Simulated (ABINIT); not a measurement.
# NbAgO3 (Pm-3m): G0W0 with and without spin-orbit coupling

Is the spin-orbit change of the gap of NbAgO3 (Pm-3m) the same in DFT and in GW?

Method: PBEsol and many-body steps on it, plane waves, in ABINIT 10.8.3.

Most raw output is cut from this account.

### Step 1. The structure

Symmetry: Pm-3m, No. 221, cubic system. The conventional cell has a = 4.024 Å, b = 4.024 Å, c = 4.024 Å, α = 90.00°, β = 90.00°, γ = 90.00°. Nearest to Nb lie 6 O at 2.01 Å. Nearest to Ag lie 12 O at 2.85 Å. Nearest to O lie 2 Nb at 2.01 Å. Farther neighbours and most contacts between anions are not listed.

The cell and positions are those that the Materials Project relaxed with its own functionals (PBE, PBE+U or r2SCAN), kept fixed.

### Step 2. Empty states on the mesh, 2×2×2 mesh, 60 bands

This step: ABINIT 10.8.3; DFT, PBEsol, plane waves, norm-conserving pseudopotentials.

The sums over transitions need many empty states on a uniform mesh; this step solves for them.

File run.abi:

```
acell 3*1.0 Angstrom
rprim 
  4.023986000000 0.000000000000 0.000000000000
  0.000000000000 4.023986000000 0.000000000000
  0.000000000000 0.000000000000 4.023986000000
ntypat 3
znucl 41 47 8
natom 5
typat 1 2 3 3 3
xred 
  0.000000000000 0.000000000000 0.000000000000
  0.500000000000 0.500000000000 0.500000000000
  0.500000000000 0.000000000000 0.000000000000
  0.000000000000 0.500000000000 0.000000000000
  0.000000000000 0.000000000000 0.500000000000
pp_dirpath "pseudos"
pseudos "Nb.upf, Ag.upf, O.upf"
ecut 37
ngkpt 2 2 2
nshiftk 1
shiftk 0 0 0
kptopt 1
chksymbreak 0
iscf -2
irdden 1
istwfk *1
nband 60
nbdbuf 4
tolwfr 1e-09
nstep 60
prtvol 0
indata_prefix "in"
outdata_prefix "out"
tmpdata_prefix "tmp"
```

On the command line:

```console
$ OMP_NUM_THREADS=1 mpirun -n 4 abinit run.abi > log
```

Wall time 17 s (4 MPI ranks of Arm Neoverse V1, shared host); peak memory 0.29 GiB; 67 s of CPU time.

Numbers from this step:

```
gap                                                           : 1.328 eV
k of the valence top                                          : 0.5, 0.5, 0
k of the conduction bottom                                    : 0.5, 0, 0
least direct gap                                              : 1.532 eV
k points computed                                             : 4
lowest point of the top converged band, above the valence top : 30.53 eV
```

On this mesh the gap is 1.328 eV.

The density comes from a self-consistent run that is not shown.

### Step 3. Screening, 2×2×2 mesh, 56 bands, screening to 98 eV

The RPA dielectric matrix is built and inverted for each q.

This step: RPA screening on PBEsol, plane waves, norm-conserving pseudopotentials.

run.abi, as its differences from that of step 2:

```diff
@@ -23,10 +23,11 @@
 chksymbreak 0
-iscf -2
-irdden 1
 istwfk *1
-nband 60
-nbdbuf 4
-tolwfr 1e-09
-nstep 60
-prtvol 0
+occopt 1
+irdwfk 1
+optdriver 3
+nband 56
+ecuteps 3.6
+inclvkb 0
+awtr 1
+symchi 1
 indata_prefix "in"
```

The job ended after 4.6 s (4 MPI ranks; peak memory 0.34 GiB).

Numbers from this step:

* ε∞ with local fields, on this mesh, along the program's q direction: 20.49
* the same without local fields: 21.26
* plasma frequency: 32.53 eV
* plane waves in the screening matrix: 147

Local fields lower ε∞ by 4 %. On a Γ-centred mesh this coarse the value itself is usually too large, while a short band sum pulls it down.

### Step 4. Scalar-relativistic

The self-energy is evaluated for the states that the input lists, and the levels follow from it, in one-shot runs by the linearised quasiparticle equation.

This step: G0W0 on PBEsol, plane waves, norm-conserving pseudopotentials.

run.abi, as its differences from that of step 3:

```diff
@@ -26,8 +26,19 @@
 irdwfk 1
-optdriver 3
+optdriver 4
 nband 56
+gwcalctyp 0
+ecutsigx 37
+symsigma 1
+nkptgw 3
+kptgw 
+  0.5000000000 0.5000000000 0.0000000000
+  0.5000000000 0.0000000000 0.0000000000
+  0.0000000000 0.0000000000 0.0000000000
+bdgw 
+  23 27
+  24 28
+  23 28
 ecuteps 3.6
-inclvkb 0
-awtr 1
-symchi 1
+irdscr 1
+ppmodel 1
 indata_prefix "in"
```

Wall time 5.8 s (4 MPI ranks); peak memory 0.28 GiB; 23 s of CPU time.

This step gave:

- G0W0 gap on the points computed: 2.417 eV
- starting gap on the mesh: 1.328 eV
- k of the valence top: 0.5, 0.5, 0
- k of the conduction bottom: 0.5, 0, 0
- Z at the valence top: 0.766
- Z at the conduction bottom: 0.812
- least direct G0W0 gap on the computed points: 2.970 eV

The gap on the mesh goes from 1.33 eV to 2.42 eV, a correction of +1.09 eV.

### Step 5. Empty states on the mesh, 2×2×2 mesh, 122 bands

This step: DFT, PBEsol with spin-orbit coupling, plane waves, norm-conserving pseudopotentials.

run.abi, as its differences from that of step 4:

```diff
@@ -18,2 +18,3 @@
 ecut 37
+nspinor 2
 ngkpt 2 2 2
@@ -23,22 +24,10 @@
 chksymbreak 0
+iscf -2
+irdden 1
 istwfk *1
-occopt 1
-irdwfk 1
-optdriver 4
-nband 56
-gwcalctyp 0
-ecutsigx 37
-symsigma 1
-nkptgw 3
-kptgw 
-  0.5000000000 0.5000000000 0.0000000000
-  0.5000000000 0.0000000000 0.0000000000
-  0.0000000000 0.0000000000 0.0000000000
-bdgw 
-  23 27
-  24 28
-  23 28
-ecuteps 3.6
-irdscr 1
-ppmodel 1
+nband 122
+nbdbuf 10
+tolwfr 1e-09
+nstep 60
+prtvol 0
 indata_prefix "in"
```

It took 87 s on 4 MPI ranks; peak memory 0.4 GiB.

This step gave:

```
gap                                                           : 1.296 eV
k of the valence top                                          : 0.5, 0.5, 0
k of the conduction bottom                                    : 0.5, 0, 0
least direct gap                                              : 1.405 eV
k points computed                                             : 4
lowest point of the top converged band, above the valence top : 30.52 eV
```

On this mesh the gap is 1.296 eV.

The density comes from a self-consistent run that is not shown, made with spin-orbit coupling and fully relativistic files.

### Step 6. Screening, 2×2×2 mesh, 112 bands, screening to 98 eV

This step: RPA screening on PBEsol with spin-orbit coupling, plane waves, norm-conserving pseudopotentials.

run.abi, as its differences from that of step 5:

```diff
@@ -24,10 +24,11 @@
 chksymbreak 0
-iscf -2
-irdden 1
 istwfk *1
-nband 122
-nbdbuf 10
-tolwfr 1e-09
-nstep 60
-prtvol 0
+occopt 1
+irdwfk 1
+optdriver 3
+nband 112
+ecuteps 3.6
+inclvkb 0
+awtr 1
+symchi 1
 indata_prefix "in"
```

Elapsed: 17 s, on 4 MPI ranks; peak memory 1.1 GiB.

Numbers from this step:

```yaml
eps_infinity_with_local_fields_on_this_mesh_along_the_program_s_q_direction: 21.04
the_same_without_local_fields: 21.85
plasma_frequency: 32.53 eV
plane_waves_in_the_screening_matrix: 147
```

### Step 7. With spin-orbit coupling

This step: G0W0 on PBEsol with spin-orbit coupling, plane waves, norm-conserving pseudopotentials.

run.abi, as its differences from that of step 6:

```diff
@@ -27,8 +27,19 @@
 irdwfk 1
-optdriver 3
+optdriver 4
 nband 112
+gwcalctyp 0
+ecutsigx 37
+symsigma 0
+nkptgw 3
+kptgw 
+  0.5000000000 0.5000000000 0.0000000000
+  0.5000000000 0.0000000000 0.0000000000
+  0.0000000000 0.0000000000 0.0000000000
+bdgw 
+  47 54
+  47 54
+  47 54
 ecuteps 3.6
-inclvkb 0
-awtr 1
-symchi 1
+irdscr 1
+ppmodel 1
 indata_prefix "in"
```

Wall time 28 s (4 MPI ranks); peak memory 1.4 GiB; 1.9 min of CPU time.

Numbers from this step:

```
G0W0 gap on the points computed              : 2.392 eV
starting gap on the mesh                     : 1.296 eV
k of the valence top                         : 0.5, 0.5, 0
k of the conduction bottom                   : 0.5, 0, 0
Z at the valence top                         : 0.767
Z at the conduction bottom                   : 0.811
least direct G0W0 gap on the computed points : 2.862 eV
```

Against G0W0 in ABINIT (2×2×2 mesh, 56 bands, screening to 98 eV, Godby-Needs plasmon pole), the gap moves by −0.025 eV.

### Step 8. The runs together

Times are wall times on 4 MPI ranks of Arm Neoverse V1, shared host, good to a factor of about two. A run's time includes the screening step that it read.

```
                     run   mesh  bands  screening cutoff (eV)  DFT gap (eV)  gap on the mesh (eV)  direct (eV)  ε∞ used  time
     scalar-relativistic  2×2×2     56                     98         1.328                 2.417        2.970    20.49  10 s
with spin-orbit coupling  2×2×2    112                     98         1.296                 2.392        2.862    21.04  46 s
```

### Step 9. Results

| Quantity | Value |
| --- | --- |
| scalar-relativistic | 2.417 eV |
| with spin-orbit coupling | 2.392 eV |
| known limits | not at the basis limit; screening head approximate; d shell near the gap, gap tends to lie low; no spin-orbit coupling in some runs; coarse k mesh |

**Reading.** With spin-orbit coupling: −0.025 eV against scalar-relativistic, −0.031 eV of it in the start. Bands and cutoff are finite, so the gap is not at the basis limit. The miss can reach some tenths of an eV and take either sign; the mesh is an error of its own. In the G0W0 runs levels were corrected at 3 k points alone, so a gap called «on the mesh» is the least over those, and an edge elsewhere would be missed. The 2×2×2 mesh is coarse for this cell, which bears on the long-range parts of exchange and screening. This is the ideal cubic cell; many perovskites, halides above all, are cubic only on average, and local tilts or off-centring can widen the gap. The long-wavelength limit of the screening leaves out the non-local commutator, which shifts ε∞. A d shell, filled or nearly so, lies near the gap. One-shot GW converges very slowly in bands there, not always from below, and on a semilocal start the gap tends to come out low; starts rich in exact exchange can overshoot instead.

[Paths, hosts, dates, memory and timing lines, banners, echoed tables and standing remarks are left out of the program output.]

[Logs are printed without paths, hosts, clocks, repeated set-up lines and the standing remarks that a program may print on its own settings, such as how far it seeks lower states.]

[Runs of the session that timed out or met a known fault of the program may be left out.]

[Hosts, paths, dates, database ids (printed as entryN), source tags and the programs' standing remarks are cut or masked in the printed files.]

[G0W0 gaps are taken among the corrected bands and points alone; a level outside them can change the order at an edge.]

[Where the unnamed code stands beside ABINIT at settings called matched, ABINIT's density can come from a denser mesh and the files from another edition; pairs whose starting gaps differed by over 0.03 eV were left out, so agreement reads better than it is.]
